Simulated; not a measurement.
**Bands, cutoff and cost in G0W0 for CaZrS3 (Pnma)**

How do accuracy and time trade against each other in G0W0 on CaZrS3 (Pnma)?

Method: G0W0 on LDA, plane waves, PAW.

This is a report of a sequence of runs, with most program output left out.

## Step 1: The starting structure

The structure is orthorhombic, space group Pnma (No. 62). The conventional cell has a = 7.082 Å, b = 9.662 Å, c = 6.588 Å, α = 90.00°, β = 90.00°, γ = 90.00°. Nearest to Ca lie 8 S at 2.83 to 3.42 Å. Nearest to Zr lie 6 S at 2.56 to 2.58 Å. Nearest to S lie 2 Zr at 2.56 to 2.58 Å and 3 Ca at 2.87 to 3.42 Å. Nearest to S lie 2 Zr at 2.56 Å and 2 Ca at 2.83 to 2.84 Å. Farther neighbours and most contacts between anions are not listed.

The cell and positions are those that the Materials Project relaxed with its own functionals (PBE, PBE+U or r2SCAN), kept fixed. The default PAW set here is soft_2. Its files were made with PBE.

## Step 2: 143 empty bands, screening to 27 eV

Now the one-shot GW correction: screening in the RPA, then the self-energy of the levels asked for.

Contents of input.yaml:

```yaml
crystal:
  lattice:
    - [7.082334, 0.0, 0.0]
    - [0.0, 9.662054, 0.0]
    - [0.0, 0.0, 6.5877]
  atoms:
    - { symbol: Ca, position: [0.09278, 0.25, 0.033387] }
    - { symbol: Ca, position: [0.40722, 0.75, 0.533387] }
    - { symbol: Ca, position: [0.59278, 0.25, 0.466613] }
    - { symbol: Ca, position: [0.90722, 0.75, 0.966613] }
    - { symbol: Zr, position: [0.0, 0.0, 0.5] }
    - { symbol: Zr, position: [0.5, 0.0, 0.0] }
    - { symbol: Zr, position: [0.5, 0.5, 0.0] }
    - { symbol: Zr, position: [0.0, 0.5, 0.5] }
    - { symbol: S, position: [0.190566, 0.56411, 0.816615] }
    - { symbol: S, position: [0.309434, 0.43589, 0.316615] }
    - { symbol: S, position: [0.690566, 0.93589, 0.683385] }
    - { symbol: S, position: [0.809434, 0.06411, 0.183385] }
    - { symbol: S, position: [0.809434, 0.43589, 0.183385] }
    - { symbol: S, position: [0.690566, 0.56411, 0.683385] }
    - { symbol: S, position: [0.309434, 0.06411, 0.316615] }
    - { symbol: S, position: [0.190566, 0.93589, 0.816615] }
    - { symbol: S, position: [0.965508, 0.25, 0.625417] }
    - { symbol: S, position: [0.534492, 0.75, 0.125417] }
    - { symbol: S, position: [0.465508, 0.25, 0.874583] }
    - { symbol: S, position: [0.034492, 0.75, 0.374583] }
kpoints:
  mp_grid: { grid: [2, 2, 2] }
hamiltonian:
  xc: lda
scf:
  occupations: { method: fixed }
gw:
  n_empty_bands: 143
  ecut_chi: 27
  qp_bands: [v4, c4]
  qp_kpoints: band_edges
  screening: { model: contour_deformation }
```

Launch:

```sh
dft run input.yaml --threads 24 --pin off --max-ram 82944MiB --backend cuda --events-out ev --progress --plain --runs-dir out --devices 1 --max-vram 78GiB
```

Run time: 4.3 s. Hardware: 1 × NVIDIA GB200 (shared by 2 runs) with 24 threads of Arm Neoverse V2, shared host; peak memory 1.6 GiB; 11 s of CPU time.

This step gave:

```yaml
bands_summed: 223
rpa_eps_infinity_on_this_mesh_eigenvalues: 11.66, 12.03, 14.77
plane_waves_in_the_screening_matrix: 135
q_points_in_the_mesh: 8
g0w0_gap_on_the_mesh: 2.073 eV
k_of_the_valence_top: 0, 0, 0
k_of_the_conduction_bottom: 0, 0, 0
starting_gap_on_the_mesh: 1.092 eV
z_at_the_valence_top: 0.7462
z_at_the_conduction_bottom: 0.7481
least_direct_g0w0_gap_on_the_computed_points: 2.073 eV
```

The gap on the mesh goes from 1.09 eV to 2.07 eV, a correction of +0.98 eV. Between the two edge states, bare exchange in place of the xc potential would open the gap by 7.56 eV, and correlation takes back 6.58 eV.

## Step 3: 406 empty bands, screening to 54 eV

Bands and screening cutoff are moved together, since each hides the error of the other.

Changes to input.yaml since step 2:

```diff
@@ -33,4 +33,4 @@
 gw:
-  n_empty_bands: 143
-  ecut_chi: 27
+  n_empty_bands: 406
+  ecut_chi: 54
   qp_bands: [v4, c4]
```

Wall time 6.3 s (1 × NVIDIA GB200 (shared by 2 runs) with 24 threads); peak memory 2.3 GiB; 19 s of CPU time.

This step gave:

```yaml
bands_summed: 486
rpa_eps_infinity_on_this_mesh_eigenvalues: 11.66, 12.03, 14.76
plane_waves_in_the_screening_matrix: 393
q_points_in_the_mesh: 8
g0w0_gap_on_the_mesh: 1.955 eV
k_of_the_valence_top: 0, 0, 0
k_of_the_conduction_bottom: 0, 0, 0
starting_gap_on_the_mesh: 1.092 eV
z_at_the_valence_top: 0.7342
z_at_the_conduction_bottom: 0.7381
least_direct_g0w0_gap_on_the_computed_points: 1.955 eV
```

Against the run with 2×2×2 mesh, 143 empty bands, screening to 27 eV, the gap moves by −0.12 eV.

## Step 4: 873 empty bands, screening to 90 eV

Changes to input.yaml since step 3:

```diff
@@ -33,4 +33,4 @@
 gw:
-  n_empty_bands: 406
-  ecut_chi: 54
+  n_empty_bands: 873
+  ecut_chi: 90.0
   qp_bands: [v4, c4]
```

Elapsed: 16 s, on 1 × NVIDIA GB200 (shared by 2 runs) with 24 threads; peak memory 3.6 GiB.

Numbers from this step:

- bands summed: 953
- RPA ε∞ on this mesh (eigenvalues): 11.56, 11.94, 14.63
- plane waves in the screening matrix: 879
- G0W0 gap on the mesh: 2.002 eV
- k of the valence top: 0, 0, 0
- k of the conduction bottom: 0, 0, 0
- starting gap on the mesh: 1.092 eV
- least direct G0W0 gap on the computed points: 2.002 eV

Against the run with 2×2×2 mesh, 406 empty bands, screening to 54 eV, the gap moves by +0.05 eV.

## Step 5: Changing the frequency model: 2×2×2 mesh, 406 empty bands, screening to 54 eV, plasmon pole

A plasmon pole stands in for the full frequency dependence of the screening; this run shows what that costs in accuracy. Bands and cutoff differ from the step before, so it is read against an earlier run that matches them.

Changes to input.yaml since step 4:

```diff
@@ -33,6 +33,6 @@
 gw:
-  n_empty_bands: 873
-  ecut_chi: 90.0
+  n_empty_bands: 406
+  ecut_chi: 54
   qp_bands: [v4, c4]
   qp_kpoints: band_edges
-  screening: { model: contour_deformation }
+  screening: { model: godby_needs }
```

The job ended after 9.3 s (1 × NVIDIA GB200 (shared by 2 runs) with 24 threads; peak memory 2.3 GiB).

Numbers from this step:

| Item | Value |
| --- | --- |
| bands summed | 486 |
| plasmon-pole fit frequency | 22.12 eV |
| RPA ε∞ on this mesh (eigenvalues) | 11.66, 12.03, 14.76 |
| plane waves in the screening matrix | 393 |
| G0W0 gap on the mesh | 1.994 eV |
| k of the valence top | 0, 0, 0 |
| k of the conduction bottom | 0, 0, 0 |
| starting gap on the mesh | 1.092 eV |
| least direct G0W0 gap on the computed points | 1.994 eV |

Against the run with 2×2×2 mesh, 406 empty bands, screening to 54 eV, the gap moves by +0.04 eV.

## Step 6: Changing the files: 2×2×2 mesh, 406 empty bands, screening to 54 eV, hard PAW files

Other atomic data (hard PAW) test the pseudisation: the cutoff goes from 420 to 520 eV, with the same valence electrons.

Changes to input.yaml since step 5:

```diff
@@ -30,2 +30,3 @@
   xc: lda
+  pseudopotentials: { kind: paw, source: dft }
 scf:
@@ -37,2 +38,2 @@
   qp_kpoints: band_edges
-  screening: { model: godby_needs }
+  screening: { model: contour_deformation }
```

Elapsed: 8.1 s, on 1 × NVIDIA GB200 (shared by 2 runs) with 24 threads; peak memory 2.7 GiB; 24 s of CPU time.

Numbers from this step:

```yaml
bands_summed: 486
rpa_eps_infinity_on_this_mesh_eigenvalues: 11.64, 12.01, 14.73
plane_waves_in_the_screening_matrix: 393
g0w0_gap_on_the_mesh: 1.954 eV
k_of_the_valence_top: 0, 0, 0
k_of_the_conduction_bottom: 0, 0, 0
starting_gap_on_the_mesh: 1.094 eV
least_direct_g0w0_gap_on_the_computed_points: 1.954 eV
```

Against the run with 2×2×2 mesh, 406 empty bands, screening to 54 eV, the gap moves by −0.001 eV.

## Step 7: Side by side

Times are wall times on 1 × NVIDIA GB200 (shared by 2 runs) with 24 threads of Arm Neoverse V2, shared host, good to a factor of about two.

| mesh | files | frequency | bands summed | cutoff (eV) | start (eV) | G0W0 (eV) | time | host memory (GiB) |
| --- | --- | --- | --- | --- | --- | --- | --- | --- |
| 2×2×2 | default PAW | contour deformation | 223 | 27 | 1.092 | 2.073 | 4.3 s | 1.6 |
| 2×2×2 | default PAW | contour deformation | 486 | 54 | 1.092 | 1.955 | 6.3 s | 2.3 |
| 2×2×2 | default PAW | contour deformation | 953 | 90 | 1.092 | 2.002 | 16 s | 3.6 |
| 2×2×2 | default PAW | plasmon pole | 486 | 54 | 1.092 | 1.994 | 9.3 s | 2.3 |
| 2×2×2 | hard PAW | contour deformation | 486 | 54 | 1.094 | 1.954 | 8.1 s | 2.7 |

How the two edges are built up, in eV (the quasiparticle level is the starting level plus Σx plus Σc less Vxc):

| run | edge | start | Σx | Σc | Vxc | Z | QP |
| --- | --- | --- | --- | --- | --- | --- | --- |
| 223 bands | valence top | 6.74 | -17.96 | 2.67 | -15.77 | 0.75 | 7.22 |
| 223 bands | conduction bottom | 7.83 | -9.96 | -3.91 | -15.33 | 0.75 | 9.29 |
| 486 bands | valence top | 6.74 | -17.96 | 2.27 | -15.77 | 0.73 | 6.82 |
| 486 bands | conduction bottom | 7.83 | -9.96 | -4.43 | -15.33 | 0.74 | 8.78 |
| 953 bands | valence top | 6.74 | -17.96 | 1.99 | -15.77 | 0.73 | 6.54 |
| 953 bands | conduction bottom | 7.83 | -9.96 | -4.66 | -15.33 | 0.73 | 8.55 |

## Step 8: What came out

```json
{"223 bands, 27 eV": "2.073 eV", "486 bands, 54 eV": "1.955 eV", "953 bands, 90 eV": "2.002 eV", "mesh and start": "2×2×2, LDA"}
```

From 223 to 953 bands the gap moves by −0.07 eV while the time grows 3.7-fold. Σc changes by −0.68 eV at the valence top and −0.75 eV at the conduction bottom, so the levels themselves move more than the gap between them. The gap turns back along the series, so no limit is drawn from it. The plasmon-pole model gives +0.04 eV against contour deformation, 5 % of the correction, and saved no time in this program. Hard PAW files move the gap by −0.001 eV at equal bands and cutoff, +0.002 eV of it in the start. The 2×2×2 mesh is coarse for this cell (its supercell is 13 Å along the shortest edge). The RPA ε∞ on it, from the LDA start, is 11.56, 11.94 and 14.63; such meshes misread the long-range screening, most where the gap is narrow. The many-body steps are scalar-relativistic: spin-orbit coupling is not in them.

[Paths, hosts, dates, memory and timing lines, banners, echoed tables and standing remarks are left out of the program output.]

[Logs are printed without paths, hosts, clocks, repeated set-up lines and the standing remarks that a program may print on its own settings, such as how far it seeks lower states.]

[Runs of the session that timed out or met a known fault of the program may be left out.]

[Cells called generated may have been cut or substituted from an entry of the Crystallography Open Database or the Materials Project.]

[Hosts, paths, dates, database ids (printed as entryN), source tags and the programs' standing remarks are cut or masked in the printed files.]
